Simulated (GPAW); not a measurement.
# SiC (Moissanite 3C): optical spectrum from first principles

Aim: the dielectric function of SiC (Moissanite 3C), and the optical constants that follow from it.

Method: DFT, PBE, plane-wave PAW (GPAW data sets), scalar-relativistic, RPA, optical limit, in GPAW 26.7.0.

### 1. Starting point

The structure is cubic, space group F-43m (No. 216). The conventional cell has a = 4.269 Å, b = 4.269 Å, c = 4.269 Å, α = 90.00°, β = 90.00°, γ = 90.00°. Nearest to Si lie 4 C at 1.85 Å. Nearest to C lie 4 Si at 1.85 Å. Farther neighbours are not listed.

Coordinates:

```cif
data_structure
_symmetry_space_group_name_H-M 'P 1'
_symmetry_Int_Tables_number 1
_cell_length_a 3.0187
_cell_length_b 3.0187
_cell_length_c 3.0187
_cell_angle_alpha 60.000
_cell_angle_beta 60.000
_cell_angle_gamma 60.000
_cell_volume 19.45
loop_
_atom_site_label
_atom_site_type_symbol
_atom_site_fract_x
_atom_site_fract_y
_atom_site_fract_z
_atom_site_occupancy
Si1 Si 0.00000 0.00000 0.00000 1
C2 C 0.75000 0.75000 0.75000 1
```

### 2. Ground state

The self-consistent density comes first; it also tells whether there is a gap, which decides the occupations and the need for a Drude term.

This step: DFT, PBE, plane-wave PAW (GPAW data sets), scalar-relativistic, ground state (GPAW 26.7.0).

gs.py

```python
from ase import Atoms
from ase.dft.bandgap import bandgap
from gpaw import GPAW, PW, FermiDirac

atoms = Atoms(['Si', 'C'],
              cell=[[0.000000000000, 2.134518130900, 2.134518130900],
                    [2.134518130900, 0.000000000000, 2.134518130900],
                    [2.134518130900, 2.134518130900, 0.000000000000]],
              scaled_positions=[[0.000000000000, 0.000000000000, 0.000000000000],
                                [0.750000000000, 0.750000000000, 0.750000000000]],
              pbc=[True, True, True])
atoms.calc = GPAW(mode=PW(500), xc='PBE', kpts={'size': (9, 9, 9), 'gamma': True},
                  occupations=FermiDirac(0.05), maxiter=150, txt='gs.txt')
print('energy (eV)', atoms.get_potential_energy())
print('Fermi level (eV)', atoms.calc.get_fermi_level())
print('valence electrons', atoms.calc.get_number_of_electrons())
print('gap (eV)', bandgap(atoms.calc, output=None)[0])
print('direct gap (eV)', bandgap(atoms.calc, direct=True, output=None)[0])
atoms.calc.write('gs.gpw')
```

Run with:

```console
> OMP_NUM_THREADS=1 python gs.py
```

Numbers of over 12 decimals in the logs are rounded to 6 here.

Log:

```text
__  _  _
 | _ |_)|_||  |
 |__||  | ||/\| - 26.7.0

Versions:
  Python: 3.12.14
  ASE:    3.29.0
  Numpy:  2.5.5
  Scipy:  1.18.1
  Libxc:  7.0.0

Input parameters:
  mode=PW(ecut=500.0),
  kpts=MonkhorstPack(size=(9, 9, 9), gamma=True),
  maxiter=150,
  occupations=Occupations(name='fermi-dirac', width=0.05, fixmagmom=False),
  xc=XC(name='PBE')

Diagonalizing LCAO Hamiltonian
Converting LCAO to pw mode

                 C

       Si

Atoms  # Å, Bohr magnetons
|   | symbol |        x |        y |        z |    initial magnetic moments |
| 0 |     Si | 0.000000 | 0.000000 | 0.000000 | ( 0.0000,  0.0000,  0.0000) |
| 1 |      C | 3.201777 | 3.201777 | 3.201777 | ( 0.0000,  0.0000,  0.0000) |

Unit cell  # Å
| periodic |        x |        y |        z |  lengths |    angles |
|      yes | 0.000000 | 2.134518 | 2.134518 | 3.018664 | 60.000000 |
|      yes | 2.134518 | 0.000000 | 2.134518 | 3.018664 | 60.000000 |
|      yes | 2.134518 | 2.134518 | 0.000000 | 3.018664 | 60.000000 |

Number of symmetries: 24
Symmetry operations  # r_c * U_cc + t_c -> r_c
|    | kind |            matrix            |
|  0 |  E   |  1, 0, 0,  0, 1, 0,  0, 0, 1 |
|  1 |  σ   |  1, 0, 0,  0, 0, 1,  0, 1, 0 |
|  2 |  σ   |  1, 0,-1,  0, 1,-1,  0, 0,-1 |
|  3 |  C3  |  1, 0,-1,  0, 0,-1,  0, 1,-1 |
|  4 |  C3  |  1,-1, 0,  0,-1, 1,  0,-1, 0 |
|  5 |  σ   |  1,-1, 0,  0,-1, 0,  0,-1, 1 |
|  6 |  σ   |  0, 1, 0,  1, 0, 0,  0, 0, 1 |
|  7 |  C3  |  0, 1, 0,  0, 0, 1,  1, 0, 0 |
|  8 |  C2  |  0, 1,-1,  1, 0,-1,  0, 0,-1 |
|  9 |  S4  |  0, 1,-1,  0, 0,-1,  1, 0,-1 |
| 10 |  C3  |  0, 0, 1,  1, 0, 0,  0, 1, 0 |
| 11 |  σ   |  0, 0, 1,  0, 1, 0,  1, 0, 0 |
| 12 |  S4  |  0, 0,-1,  1, 0,-1,  0, 1,-1 |
| 13 |  C3  |  0, 0,-1,  0, 1,-1,  1, 0,-1 |
| 14 |  S4  |  0,-1, 1,  1,-1, 0,  0,-1, 0 |
| 15 |  C2  |  0,-1, 1,  0,-1, 0,  1,-1, 0 |
| 16 |  C3  |  0,-1, 0,  1,-1, 0,  0,-1, 1 |
| 17 |  S4  |  0,-1, 0,  0,-1, 1,  1,-1, 0 |
| 18 |  S4  | -1, 1, 0, -1, 0, 1, -1, 0, 0 |
| 19 |  C3  | -1, 1, 0, -1, 0, 0, -1, 0, 1 |
| 20 |  C3  | -1, 0, 1, -1, 1, 0, -1, 0, 0 |
| 21 |  S4  | -1, 0, 1, -1, 0, 0, -1, 1, 0 |
| 22 |  σ   | -1, 0, 0, -1, 1, 0, -1, 0, 1 |
| 23 |  C2  | -1, 0, 0, -1, 0, 1, -1, 1, 0 |

BZ-sampling:
  Number of BZ points: 729
  Number of IBZ points: 35

  Monkhorst-Pack size: [9, 9, 9]
  Monkhorst-Pack shift: [0, 0, 0]

K-points  # in reciprocal-cell coordinates
|     |                                coordinates |     weight |
|   0 | (  0.00000000,   0.00000000,   0.00000000) | 0.00137174 |
|   1 | (  0.11111111,   0.11111111,   0.00000000) | 0.00823045 |
|   2 | (  0.11111111,   0.11111111,   0.11111111) | 0.01097394 |
|   3 | (  0.22222222,   0.11111111,   0.11111111) | 0.01646091 |
|   4 | (  0.22222222,   0.22222222,   0.00000000) | 0.00823045 |
|   5 | (  0.22222222,   0.22222222,   0.11111111) | 0.03292181 |
|   6 | (  0.22222222,   0.22222222,   0.22222222) | 0.01097394 |
|   7 | (  0.33333333,   0.22222222,   0.11111111) | 0.03292181 |
|   8 | (  0.33333333,   0.22222222,   0.22222222) | 0.03292181 |
|   9 | (  0.33333333,   0.33333333,  -0.33333333) | 0.01646091 |
| ... |                                            |            |
|  34 | (  0.44444444,   0.44444444,   0.44444444) | 0.01097394 |

Plane wave coefficients: 531
Cutoff: 500.0 eV

Spin-components: 1 (collinear spins)
Bands:           8
Projectors:      10
Spin-degeneracy: 2
Datatype:        complex128

Parallelization:
  kpt:    1
  domain: 1
  band:   1

Density:
  Valence electrons: 8.0
  Components: 1
  Grid points: [16 16 16]
  Charge: 0.0  # |e|

Potential:
  Grid points: [16 16 16]

species:
  Si:
    name:    Silicon
    id:
    Z:       14.0
    valence: 4
    core:    10
    charge:  0.0  # [|e|]
    compensation charges:
      type: gauss
      rc: 0.33  # [Å]
      lmax: 2
    cutoffs:
      filter: 1.86  # [Å]
      core: 2.06  # [Å]
    projectors
    | kind |    occ | energy [eV] | rcut [Å] |
    |   3s |  2.000 |     -10.812 |    1.058 |
    |   3p |  2.000 |      -4.081 |    1.058 |
    |    s |        |      16.399 |    1.058 |
    |    p |        |      23.130 |    1.058 |
    |    d |        |       0.000 |    1.058 |

    Using partial waves for Si as LCAO basis

  C:
    name:    Carbon
    id:
    Z:       6.0
    valence: 4
    core:    2
    charge:  0.0  # [|e|]
    compensation charges:
      type: gauss
      rc: 0.20  # [Å]
      lmax: 2
    cutoffs:
      filter: 1.14  # [Å]
      core: 1.14  # [Å]
    projectors
    | kind |    occ | energy [eV] | rcut [Å] |
    |   2s |  2.000 |     -13.751 |    0.635 |
    |   2p |  2.000 |      -5.284 |    0.635 |
    |    s |        |      13.461 |    0.635 |
    |    p |        |      21.927 |    0.635 |
    |    d |        |       0.000 |    0.635 |

    Using partial waves for C as LCAO basis

Reference energy: -8913.972366  # eV

eigensolver:
  PPCG
  Converge bands: occupied
  niter=2

density mixing:
  MSR1-Mixer
  Pratt-step length: 0.05
  Maximum mixing coefficient: 0.75
  Old densities: 10
  SVD Regularization: 0.005
  Good broyden scale: 1.0
  Trust region scale: 1.0
  Backstep threshold: 4.0
  History deletion threshold: 6.0
  Fourier metric: weight=20.0, sigma=0.015

occupation numbers:
  Fermi-Dirac:
    width: 0.0500  # eV

poisson solver:
  ecut: 4000.0  # eV

xc functional:
  name: PBE with 2 nearest neighbor stencil

convergence criteria:
- Maximum [total energy] change in last 3 cyles: 0.0005 eV / valence electron
- Maximum integral of absolute [dens]ity change: 0.0001 electrons / valence electron
- Maximum integral of absolute [eigenst]ate change: 4e-08 eV^2 / valence electron
maximum number of iterations: 150

SCF iterations
|iter     |      energy | eigst |  dens |
|iter:   1||  -16.633150 | -0.15 |       |
|iter:   2||  -16.234787 | -2.21 | -0.56 |
|iter:   3||  -14.859701 | -0.84 | -0.60 |
|iter:   4||  -14.866249 | -2.73 | -1.32 |
|iter:   5||  -14.870103 | -3.41 | -1.70 |
|iter:   6||  -14.870193c| -5.43 | -2.65 |
|iter:   7||  -14.870198c| -6.63 | -3.29 |
|iter:   8||  -14.870198c| -8.30c| -4.15c|

Converged in 8 steps
SCF loop duration: 1.723 s (0.215 s/step)
Energy contributions relative to reference atoms: (reference = -8913.972366)

Energy contributions:
  Kinetic:          22.883763
  Coulomb:         -18.752414
  Zero:             -0.030928
  External:          0.000000
  Xc:              -18.970619
  Entropy:          -0.000000
  Spinorbit:         0.000000
  ----------------------------
  Free energy:     -14.870198
  Extrapolated:    -14.870198

dipole moment: (-7.816305, -7.816305, -7.816305)  # |e|*Ang

Fermi level: 9.687
Eigenvalues  # (at kpt = [0.000, 0.000, 0.000])
| band index |      eig [eV] | occ [0-2] |
|          0 |        -6.942 |     2.000 |
|          1 |         8.968 |     2.000 |
|          2 |         8.968 |     2.000 |
|          3 |         8.968 |     2.000 |
|          4 |        15.969 |     0.000 |
|          5 |        16.713 |     0.000 |
|          6 |        16.713 |     0.000 |
|          7 |        16.713 |     0.000 |

Gap: 1.446 eV
Transition (v -> c):
  (s=0, k=0, n=3, [0.00, 0.00, 0.00]) -> (s=0, k=30, n=4, [0.44, 0.44, 0.00])
Direct/indirect transitions are different
Direct gap: 4.689 eV
Transition at: (s=0, k=30, n=3, [0.44, 0.44, 0.00])

--- standard output ---
energy (eV) -14.870198
Fermi level (eV) 9.687301
valence electrons 8.0
gap (eV) 1.445920
direct gap (eV) 4.689273
```

The job ended after 3.1 s (1 thread of Intel Xeon Platinum 8559C (Emerald Rapids), shared host; peak memory 0.13 GiB).

This step gave:

```
energy                 : -14.87 eV
Fermi energy           : 9.687 eV
gap on the k-mesh      : 1.446 eV
direct gap on the mesh : 4.689 eV
electrons              : 8
```

There is a gap, 1.45 eV on this mesh (points off the mesh can give less), so no carriers' term is needed.

### 3. Bands for the response

At the fixed density, many empty bands are solved on the mesh of the response, since the spectrum sums over them.

This step: DFT, PBE, plane-wave PAW (GPAW data sets), scalar-relativistic, bands at fixed density (GPAW 26.7.0).

nscf.py

```python
from ase.dft.bandgap import bandgap
from gpaw import GPAW, FermiDirac

calc = GPAW('gs.gpw').fixed_density(kpts={'size': (14, 14, 14), 'gamma': True}, nbands=22, convergence={'bands': 16},
                                    occupations=FermiDirac(0.001), txt='nscf.txt')
print('gap (eV)', bandgap(calc, output=None)[0])
print('direct gap (eV)', bandgap(calc, direct=True, output=None)[0])
print('top band over the Fermi level (eV)', min(calc.get_eigenvalues(kpt=k)[15] for k in range(len(calc.get_ibz_k_points()))) - calc.get_fermi_level())
calc.write('full.gpw', mode='all')
```

Run with:

```console
> OMP_NUM_THREADS=1 python nscf.py
```

Log:

```text
Diagonalizing LCAO Hamiltonian
Converting LCAO to pw mode
convergence criteria:
- Maximum integral of absolute [eigenst]ate change: 4e-08 eV^2 / valence electron
maximum number of iterations: 150

SCF iterations
|iter     |      energy | eigst |  dens |
|iter:   1||             | +2.91 |       |
|iter:   2||             | +1.11 |       |
|iter:   3||             | -1.30 |       |
|iter:   4||             | -3.03 |       |
|iter:   5||             | -5.06 |       |
|iter:   6||             | -6.67 |       |
|iter:   7||             | -7.72c|       |
SCF steps: 7
  __  _  _
 | _ |_)|_||  |
 |__||  | ||/\| - 26.7.0

Versions:
  Python: 3.12.14
  ASE:    3.29.0
  Numpy:  2.5.5
  Scipy:  1.18.1
  Libxc:  7.0.0

Input parameters:
  mode=PW(ecut=500.0),
  convergence={'bands': 16},
  gpts=array([16, 16, 16]),
  kpts=MonkhorstPack(size=(14, 14, 14), gamma=True),
  maxiter=150,
  nbands=22,
  occupations=Occupations(name='fermi-dirac', width=0.001, fixmagmom=False),
  parallel={},
  xc=XC(name='PBE')

--- standard output ---
gap (eV) 1.289773
direct gap (eV) 4.601294
top band over the Fermi level (eV) 26.860318
```

Wall time 10 s (1 thread); peak memory 0.15 GiB.

This step gave:

| Quantity | Value |
| --- | --- |
| gap on the k-mesh | 1.290 eV |
| direct gap on the mesh | 4.601 eV |

### 4. Spectrum

The spectrum is a sum over vertical transitions between filled and empty bands at the fixed density, so many empty bands are needed.

This step: DFT, PBE, plane-wave PAW (GPAW data sets), scalar-relativistic, RPA, optical limit (GPAW 26.7.0).

df.py

```python
from gpaw.response.df import DielectricFunction

df = DielectricFunction('full.gpw', frequencies={'type': 'nonlinear', 'domega0': 0.03, 'omega2': 8},
                        ecut=50,
                        eta=0.15,
                        nbands=16,
                        txt='df.txt')
for direction in ['x']:
    df.get_dielectric_function(xc='RPA', direction=direction, filename=f'df_{direction}.csv')
```

Run with:

```console
> OMP_NUM_THREADS=1 python df.py
```

Log:

```text
Using integrator: PointIntegrator
NonLinearFrequencyDescriptor(from 0.000 to 51.823 eV, 470 points)
Nonperiodic BCs:  [False False False]
Using integrator: PointIntegrator
NonLinearFrequencyDescriptor(from 0.000 to 51.823 eV, 470 points)
Nonperiodic BCs:  [False False False]

Calculating chi0 body with:
    Ground state adapter containing:
    Number of spins: 1
    Number of kpoints: 2744
    Number of irreducible kpoints: 104
    Number of completely occupied states: 4
    Number of partially occupied states: 4

    Linear response parametrization:
    q_c: [0.0, 0.0, 0.0]
    Number of frequency points: 470
    Planewave cutoff: 50.0
    Number of bands: 16
    Number of planewaves: 15
    Broadening (eta): 0.15

Integrating chi0 body.

Symmetries of q_c:
    Direct symmetries (Uq -> q): 24
    Indirect symmetries (TUq -> q): 24
In total 48 allowed symmetries.

104 groups of equivalent kpoints. 96.209913% reduction.

Integral kind: spectral function

Calculating chi0 optical extensions with:
    Ground state adapter containing:
    Number of spins: 1
    Number of kpoints: 2744
    Number of irreducible kpoints: 104
    Number of completely occupied states: 4
    Number of partially occupied states: 4

    Linear response parametrization:
    Number of frequency points: 470
    Planewave cutoff: 50.0
    Number of bands: 16
    Number of planewaves: 15
    Broadening (eta): 0.15
Integrating chi0 head and wings.

Symmetries of q_c:
    Direct symmetries (Uq -> q): 24
    Indirect symmetries (TUq -> q): 24
In total 48 allowed symmetries.

104 groups of equivalent kpoints. 96.209913% reduction.

Integral kind: spectral function wings
```

Run time: 2.8 s. Hardware: 1 thread; peak memory 0.2 GiB.

This step gave:

* electronic dielectric constant ε∞, mean over x, y and z (by symmetry where fewer were run): 6.562
* main peak of Im epsilon, first axis: 7.237 eV

Some rows of df_x.csv (energy; Re and Im without local fields; Re and Im with them):

```text
0.000000, 6.953945, -0.000000, 6.561703, 0.000000
0.429336, 6.973361, 0.013648, 6.579397, 0.012437
0.878195, 7.036228, 0.028646, 6.636679, 0.026097
1.347938, 7.152388, 0.046096, 6.742483, 0.041977
1.840057, 7.337514, 0.067777, 6.911013, 0.061680
2.356191, 7.617607, 0.096915, 7.165794, 0.088114
2.898142, 8.039111, 0.140251, 7.548785, 0.127354
3.467895, 8.696328, 0.215397, 8.145090, 0.195278
4.067647, 9.836704, 0.396334, 9.178049, 0.358803
4.699832, 11.929508, 1.787450, 11.067572, 1.622907
5.367152, 13.342875, 4.378779, 12.305036, 3.914002
6.072622, 12.990766, 8.060916, 11.970966, 7.176444
6.819608, 11.903094, 13.484657, 11.550719, 11.946387
7.611886, -2.102191, 10.517338, -2.280882, 10.061316
8.453705, 2.707847, 13.865684, 2.746985, 11.608033
9.349861, -3.767243, 9.749146, -2.473469, 8.535700
10.305790, -3.231700, 5.922068, -2.337062, 5.765712
11.327680, -4.675454, 4.396611, -4.017134, 4.797401
12.422601, -2.508148, 2.462382, -2.161639, 2.548204
13.598673, -2.388857, 2.068884, -2.077911, 2.214094
```

(Part 1 of 2 ends here.)

[Machine, clock and banner lines and Python warnings are left out of the logs.]

[Logs are printed without paths, hosts, clocks, repeated set-up lines and the standing remarks that a program may print on its own settings, such as how far it seeks lower states.]

[Hosts, paths, dates, database ids (printed as entryN), source tags and the programs' standing remarks are cut or masked in the printed files.]
